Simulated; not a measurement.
# V_O-V_Sr (0) in a 54-atom cell of SrO (Fm-3m), part 2 of 2

One charge state (0) of a complex in SrO (Fm-3m), run in a cell of 54 host atoms with 1 O and 1 Sr taken out.

Plane-wave PAW DFT, r2SCAN; relaxation and single points of a defect supercell.

So far: Starting point; Geometry, r2SCAN.

**3. Single point on the relaxed structure**

Level of this step: plane-wave PAW DFT, r2SCAN; single point of a neutral defect supercell on the structure relaxed with r2SCAN; PAW set soft_1.

The relaxed structure is kept and the sampling changed to a 2×2×2 shifted mesh. This run also reports how far each state near the gap is spread, and the spin density at the nuclei.

The sampling is now a 2×2×2 shifted mesh.

Contents of q0_M2.point/input.yaml:

```yaml
crystal:
  checkpoint: "../q0_M2.relax.run"
  host: checkpoint
basis:
  ecutwfc: 500
  xc_grid: 2
hamiltonian:
  xc: r2scan
  pseudopotentials: { kind: paw, paw: { folder: soft_1 } }
kpoints:
  mp_grid: { grid: [2, 2, 2], shift: [0.5, 0.5, 0.5] }
magnetization:
  spin_polarized: true
  initial_magnetization: 2
  spin_locking: { lock_magnetization: hard }
scf:
  occupations: { method: fermi_dirac, width: 0.01 }
  max_iter: 80
output:
  forces: true
  eigenvalues: true
  charged_corrections:
    epsilon: 3.86
    static_epsilon: 21.43
    defect_position: [0.583333, 0.583333, 0.416667]
  eigenstates: { localisation: true }
  populations: true
  efg: {}
  band_densities: [{ bands: [v1, v1] }, { bands: [c1, c1] }]
  write_density: true
  write_potential: true
  volumetric_format: npy
checkpoint:
  read: "../q0_M2.relax.run"
  write: "../q0_M2.point.run"
  compress: false
  write_wavefunctions: false
  write_every: 100000
```

Launch:

```console
> dft run input.yaml --threads 4 --pin off --max-ram 15073MiB --backend cpu --events-out ev --progress --plain --runs-dir out
```

Numbers of over 12 decimals in the logs are rounded to 6 here.

Log:

```text
[...]
crystal.checkpoint: the structure is that of <dir>, a `relax` run, at its step 5: its result, under r2scan at a charge of 0 e; 52 atoms read, 0 with a starting moment; crystal.structure_sha256 for this input is
Sr: output.efg is read without spin–orbit coupling, which moves field gradients at and beside such atoms by some per cent and up to a factor of two; PAW files take it under magnetization.noncollinear and magnetization.spin_orbit
[...]
Crystal: 52 atoms, lattice volume = 927.516 Å³
Basis set: ecut = 500 eV, 23505 PW (Γ), exchange–correlation on 160×160×160 points (8 copies of the dense FFT grid, shifted against one another)
Bands: 261, of which v1, the nominal top of the filled ones, is band 208 counted from 1 (207 counted from 0)
Symmetry: 1 space group operations
[...]
k-points: 4 of 8 (time reversal used)
[...]
Stability of the state it starts from, as read at its close in the collinear treatment: not read, because the mixer in use, unlike msr1, does not test its closes by its own steps (another_mixer); its run was given moments
Starting moments: Σ|m| = 2 μB on 52 of 52 sites; this step starts from the density that it was given
[...]
SCF iter  15: F=-107298.332206 eV  HF=-107298.332206 eV  |F-HF|=5.54e-9  |Δ(HF+E_count)|=   2.39e-8  Δρ=6.56e-7 (↑6.02e-7 ↓6.56e-7)  dr2=9.20e-9  dr2_τ=1.89e-10  dr2_m=3.30e-10  M=2.000 μB ∫|m|=2.190 μB  ethr=2.40e-11  ⟨swp⟩=19.8  Hψ=18369  notcnv=0
SCF 1 converged in 15 iterations: F = -107298.332206 eV  dr2 = 9.20e-9
[...]
this state was not tested for a lower state beside it, because the mixer in use, unlike msr1, does not test its closes by its own steps (another_mixer; see scf.mixing.algorithm and scf.lower_state_search)
SCF converged after 15 iterations
Magnetization: 2.0000 μB (209.0000 up, 207.0000 down)
Absolute magnetization: 2.1872 μB (∫|ρ↑−ρ↓|, with the PAW one-centre terms)
[...]
Per-site moments (μB) at R_I (Å): [(-5.303281589806382e-5, 1.062516), (0.133956, 1.023094), (-4.1400702356962144e-5, 1.062731), [... 49 left out ...]
Free energy (F): -107298.332206 eV
[...]
Internal energy: -107298.329772 eV  (E = F + TS)
E sigma→0 (E₀):  -107298.330989 eV
Entropy (-TS):   -0.002434 eV (-0.047 meV/atom)
Fermi energy:    8.158309 (↑ 10.225409, ↓ 7.037795) eV
[...]
--- Forces (eV/Å), atoms counted from 1 ---
  atom   1  Sr     0.00859638     0.00274249    -0.00864763
  atom   2  O      0.00556477     0.00822978     0.02967351
  [... 22 atoms left out ...]
  atom  25  Sr    -0.02355992    -0.01956229    -0.00092294
  [... 4 atoms left out ...]
  atom  30  Sr     0.00521615     0.01775803     0.01706063
  [... 1 atom left out ...]
  atom  32  Sr    -0.01534434    -0.00256766     0.00038260
  atom  33  O     -0.01734882     0.01693119    -0.00884641
  [... 1 atom left out ...]
  atom  35  O     -0.02029154     0.01967603    -0.00105236
  [... 2 atoms left out ...]
  atom  38  Sr    -0.02241019     0.02302870    -0.00409191
  [... 3 atoms left out ...]
  atom  42  Sr     0.01598378     0.00059299     0.01505950
  [... 1 atom left out ...]
  atom  44  Sr    -0.00424472    -0.02045149     0.00553009
  atom  45  O      0.01947825    -0.01742791    -0.00885991
  [... 1 atom left out ...]
  atom  47  O      0.02132342    -0.01962197    -0.00246798
  [... 5 atoms left out ...]
  max |Σ_I F_I| component: 6.94e-3 eV/Å
--- PAW observables at the nuclei: V_zz in 10²¹ V/m², potentials from the cell's mean, atoms counted from 1 ---
  [... 48 lines on atoms farther from the defect left out ...]
  atom  25  Sr V_zz =    +1.954767   η = 0.9075   by run symmetry: allowed
            electrostatic potential = -5510.711680 V   contact ρ = 414135.504217 e/Å³   contact ρ_s (e/Å³): all electrons -0.106602, valence -0.100940
  [... 8 lines on atoms farther from the defect left out ...]
  atom  30  Sr V_zz =    +6.435388   η = 0.2046   by run symmetry: allowed
[...]
atom  32  Sr V_zz =    +6.432751   η = 0.1811   by run symmetry: allowed
[...]
atom  33  O  V_zz =    +4.285183   η = 0.0309   by run symmetry: allowed
[...]
atom  35  O  V_zz =    +4.343797   η = 0.0233   by run symmetry: allowed
[...]
atom  38  Sr V_zz =    +1.991874   η = 0.9956   by run symmetry: allowed
[...]
atom  42  Sr V_zz =    +6.428747   η = 0.1956   by run symmetry: allowed
[...]
atom  44  Sr V_zz =    +6.427393   η = 0.1960   by run symmetry: allowed
[...]
atom  45  O  V_zz =    +4.372039   η = 0.0259   by run symmetry: allowed
[...]
atom  47  O  V_zz =    +4.289620   η = 0.0322   by run symmetry: allowed
[...]
--- Band table (eV; the first three rows and the last of 8) ---
[...]
[... further k-points left out ...]
--- Löwdin populations: 52 sites ---
  site symbol       q [e]    m [muB]
     0     Sr      8.3324     0.0007
     1      O      7.3205     0.1415
  [... 22 atoms left out ...]
    24     Sr      8.3238    -0.0017
  [... 4 atoms left out ...]
    29     Sr      8.4000     0.1015
  [... 1 atom left out ...]
    31     Sr      8.4002     0.1017
    32      O      7.2855     0.1986
  [... 1 atom left out ...]
    34      O      7.2843     0.2008
  [... 2 atoms left out ...]
    37     Sr      8.3237    -0.0012
  [... 3 atoms left out ...]
    41     Sr      8.4000     0.1015
  [... 1 atom left out ...]
    43     Sr      8.4002     0.1016
    44      O      7.2837     0.2018
  [... 1 atom left out ...]
    46      O      7.2854     0.1989
  [... 5 atoms left out ...]
  spilling = 0.018710 (of n_electrons = 416.000000)
--- Band densities, each state counted as filled ---
  window                                       electrons  max residual (eV)  cut levels
  bands: [v1, v1]                    1.000000 + 1.000000             1.6e-6           0
  bands: [c1, c1]                    1.000000 + 1.000000             4.2e-4           0
```

It took 5.8 min on 4 threads of Arm Neoverse V2, shared host; peak memory 6.2 GiB.

Under r2SCAN at a 2×2×2 shifted mesh the largest force component on this structure is 0.04 eV/Å.

States next to the filling edge at the first k-point, on the run's own zero (eigenstates.tsv). The participation number counts the atoms that a state is spread over, of 52; bands count from 0.

| spin | band | energy (eV) | occupation | participation | largest share on | share |
| --- | --- | --- | --- | --- | --- | --- |
| down | 201 | 6.848 | 1.00 | 18.6 | O29 | 0.10 |
| down | 202 | 6.899 | 1.00 | 18.8 | O29 | 0.10 |
| down | 203 | 6.902 | 1.00 | 16.5 | O29 | 0.11 |
| down | 204 | 6.934 | 1.00 | 21.2 | O29 | 0.09 |
| down | 205 | 6.942 | 1.00 | 16.2 | O27 | 0.09 |
| down | 206 | 7.015 | 0.91 | 6.4 | O29 | 0.36 |
| down | 207 | 7.102 | 0.00 | 8.3 | O35 | 0.16 |
| down | 208 | 10.737 | 0.00 | 10.2 | Sr48 | 0.14 |
| down | 209 | 11.425 | 0.00 | 45.1 | Sr1 | 0.04 |
| down | 210 | 11.443 | 0.00 | 46.4 | Sr1 | 0.03 |
| down | 211 | 11.457 | 0.00 | 43.9 | Sr46 | 0.04 |
| up | 203 | 6.831 | 1.00 | 18.5 | O29 | 0.10 |
| up | 204 | 6.845 | 1.00 | 17.5 | O29 | 0.11 |
| up | 205 | 6.869 | 1.00 | 6.1 | O29 | 0.39 |
| up | 206 | 6.928 | 1.00 | 22.9 | O29 | 0.07 |
| up | 207 | 6.933 | 1.00 | 13.5 | O27 | 0.09 |
| up | 208 | 9.202 | 1.00 | 7.7 | Sr48 | 0.18 |
| up | 209 | 11.413 | 0.00 | 45.2 | Sr48 | 0.04 |
| up | 210 | 11.428 | 0.00 | 41.9 | Sr32 | 0.04 |
| up | 211 | 11.431 | 0.00 | 46.6 | Sr51 | 0.03 |
| up | 212 | 11.862 | 0.00 | 39.8 | Sr48 | 0.06 |
| up | 213 | 11.881 | 0.00 | 36.0 | Sr48 | 0.09 |

Valence electrons by atom (Löwdin), nearest atoms first, with the excess over far atoms of the same element, which can also hold differences between inequivalent host sites (the log counts sites from 0):

| atom | distance from the centre (Å) | electrons | excess |
| --- | --- | --- | --- |
| Sr42 | 2.96 | 8.400 | 0.069 |
| Sr44 | 2.96 | 8.400 | 0.069 |
| Sr30 | 2.96 | 8.400 | 0.069 |
| Sr32 | 2.97 | 8.400 | 0.069 |
| O45 | 3.08 | 7.284 | -0.083 |
| O47 | 3.08 | 7.285 | -0.081 |
| O33 | 3.08 | 7.286 | -0.081 |
| O35 | 3.08 | 7.284 | -0.082 |

The largest moments in the atoms' spheres: O45 0.18, O35 0.18, O47 0.18, O33 0.18, O2 0.13, O43 0.03 μB.

Contact couplings A = (2/3) μ0 ge μB gN μN ρs / (2S h), for each element's most abundant magnetic isotope:

| atom | isotope | distance from the centre (Å) | contact spin density (e/Å³) | A (MHz) |
| --- | --- | --- | --- | --- |
| Sr48 | 87Sr | 3.92 | 2.34 | -33.6 |
| Sr32 | 87Sr | 2.97 | 1.70 | -24.5 |
| Sr44 | 87Sr | 2.96 | 1.70 | -24.5 |
| Sr42 | 87Sr | 2.96 | 1.70 | -24.4 |
| Sr30 | 87Sr | 2.96 | 1.70 | -24.4 |
| O45 | 17O | 3.08 | 0.199 | -8.9 |
| O35 | 17O | 3.08 | 0.198 | -8.9 |
| O47 | 17O | 3.08 | 0.197 | -8.8 |
| O33 | 17O | 3.08 | 0.197 | -8.8 |
| O2 | 17O | 6.40 | 0.191 | -8.6 |

Spin density in the ac plane at fractional y = 0.583, through the centre.

Ten even steps from '_' (-0.14 × 1e-2 e/Å³) to '@' (4.88 × 1e-2 e/Å³), each cell a mean:
```
______________________________________________________________
______________________________________________________________
______________________________________________________________
______________________________________________________________
______________________________________________________________
______________________________________________________________
____________________..::..____________________________________
____________________::----..__________________________________
______________________..::..__________________________________
______________________________________________________________
__________________________________........____________________
________________________________....::::::::..________________
________________________________..::--======--..______________
____________________....________..::--++**####++::____________
____________________::--::______..::--++##%%@@%%**--..________
____________________..----..______..--==**%%@@@@%%++--..______
________________________....______..::--++##@@@@%%**==::..____
____________________________________....--==**####**==::..____
________________________________________..::::------::....____
______________________________________________________________
______________________________________________________________
______________________________________________________________
______________________..______________________________________
______________________....____________________________________
```
Columns run along a (10.9 Å), rows up along c (10.9 Å).

Electrostatic potential energy in the ac plane at fractional y = 0.583, through the centre. With pseudopotentials it is smooth inside the atoms' cores, unlike the true potential.

Values in eV, 13 rows by 16 columns, each cell a mean:
```
 11  11  11  10  11  11  11  11  11  10  11  10  10  10  10  11
  8   1   2   8  10   9   2   0   6  10   9   4  -2   3   9  10
  9  -2 -13  -1  10  11   2 -13  -6   8  11   6  -8 -11   4  11
  9   9   1   1   9  12  10   3   0   7  11  10   7   1   5  11
 11  11  10   9  10  13  13  12  10  10  11  10  11  10  10  11
  8   4   5   9  11  13  13  13  12  11  10   7   4   7  10  10
  8  -3 -12   0  10  13  13  13  13  12  10   5  -7  -6   6  11
 11   7  -3  -1   9  13  13  13  13  13  12  10   4  -2   5  11
  9  12  10   8  10  11  12  13  13  12  12  12  10   9   9  11
  9   8   9  10  11  10   8   8  10  11  10   8   8   9  10  11
  6  -4  -6   5  10   9   0  -9   1   9  10   4  -4   0   9  11
 10   2 -10  -1  10  12   6  -7  -6   7  11   9  -2  -7   5  11
  9  11   7   6  10  10  11   9   6   9  11   9  10   5   7  11
```
Columns run along a (10.9 Å; values clipped at the 3rd and 97th percentile), rows up along c (10.9 Å).

Valence density in the ac plane at fractional y = 0.583, through the centre. It is the smooth field of the valence electrons, not physical close to the nuclei.

Ten even steps from '_' (0.0 e/Å³) to '@' (1.5 e/Å³), each cell a mean:
```
..::::..____________..::::::..__________..::::::..____________
____....________________....________________......____________
____..::..______________..::::..____________..::::..__________
__..::++**--..__________::++**==..__________::++##**--________
____::**@@%%==..______..::**@@@@++..________..==%%@@**::..____
::....--**##++::....::....::++##++::....::::....==****--....::
++==::....::::......::::::....::::....::--++--......::......--
==++--..____________..::::..__________..--++++::..__________::
..::::..________________________________..::--::..____________
__......____________________________________......____________
____::::::..________________________________..::::..__________
__..--**##==::______________________________..--++++::________
____::++@@%%==..______________________________::**##++::..____
::....::++**==::......________________________..::====::....::
++==::....::::......::....________________________..........--
==++--..__________..::--::________________________________..::
::::::..____________..::::..__________________________________
__......______________......__________________________________
__..::--::______________::----..____________........__________
__..--**##==..__________::**##++::__________..--++==::________
__..--##@@%%--..________..++@@@@++::________..--**##++::______
::....--++**==::....::....::==**++::....::::....--++++::....::
++==::....::::....::====::............::==++--......::......--
==++--..__________..--++==::__________..::++++--..________..::
```
Columns run along a (10.9 Å), rows up along c (10.9 Å).

From the caveats of place-levels on the r2SCAN run of this state at a 2×2×2 shifted mesh, each cut to its opening words:

- charge 0 (2 μB): its alignment with the host at atomic sites is doubtful: the cell is too small to show whether the defect's potential has decayed: take a larger one
- charge 0 (2 μB): the far atoms show a dipole or second moment of the defect's charge, for which the correction takes or leaves out 7.117 eV: further moments aren't read, and [...]
- charge 0 (2 μB): its moments are held at its close (magnetization.spin_locking), by a field of 1.107 eV a Bohr magneton, and its energy and levels are of the state that this [...]
- charge 0 (2 μB): flagged: stability check not made

**4. Summary of results**

* charge: 0
* total moment: 2.00 μB, locked in the input
* energy over the lowest state of this charge, uncorrected: 2.13 eV
* energy gained in the first finished relaxation of this state as set up: 1.49 eV, from the randomly displaced start
* largest displacement from the ideal sites: 0.23 Å
* atoms nearest to the centre: Sr 2.96, Sr 2.96, Sr 2.96, Sr 2.97, O 3.08, O 3.08, O 3.08, O 3.08 Å
* states at the filling edge: filled in part
* largest moment in an atom's sphere: 0.18 μB on O45; 3 others come within a tenth of that

In words: At charge 0 the cell relaxes by 1.49 eV from its start (a figure that depends in part on that start) in its first finished relaxation; after the last one (r2SCAN) atoms stand up to 0.23 Å from the ideal sites. place-levels (r2SCAN) holds charge 0 at 0 μB (lowest) and 2 μB (2.13 eV over the lowest), and puts (+1/0) at 0.09 eV and (0/−1) at 2.31 eV above the valence top, with a gap of 3.80 eV. Another run of this charge, with another spin or start, lies 2.13 eV lower under r2SCAN at a 2×2×2 shifted mesh, so this is not the ground state. The energy fell by 1.488 eV from the randomly displaced start; against the sites as typed, O35 ends farthest off, by 0.23 Å, once the mean shift is taken out. Under r2SCAN at a 2×2×2 shifted mesh, some levels at the filling edge are filled in part, under a smearing of 0.01 eV. Limits: r2SCAN makes the gap too small and tends to spread out bound carriers.

[Logs are printed without paths, hosts, clocks, repeated set-up lines and the standing remarks that a program may print on its own settings, such as how far it seeks lower states.]

[Hosts, paths, dates, database ids (printed as entryN), source tags and the programs' standing remarks are cut or masked in the printed files.]

[A defect's name tells the site on which it was built; relaxed atoms can leave that site.]

[For some hosts the program warned that the k-mesh of the response run may be too coarse for force constants and the static dielectric constant; such warnings are not shown here.]
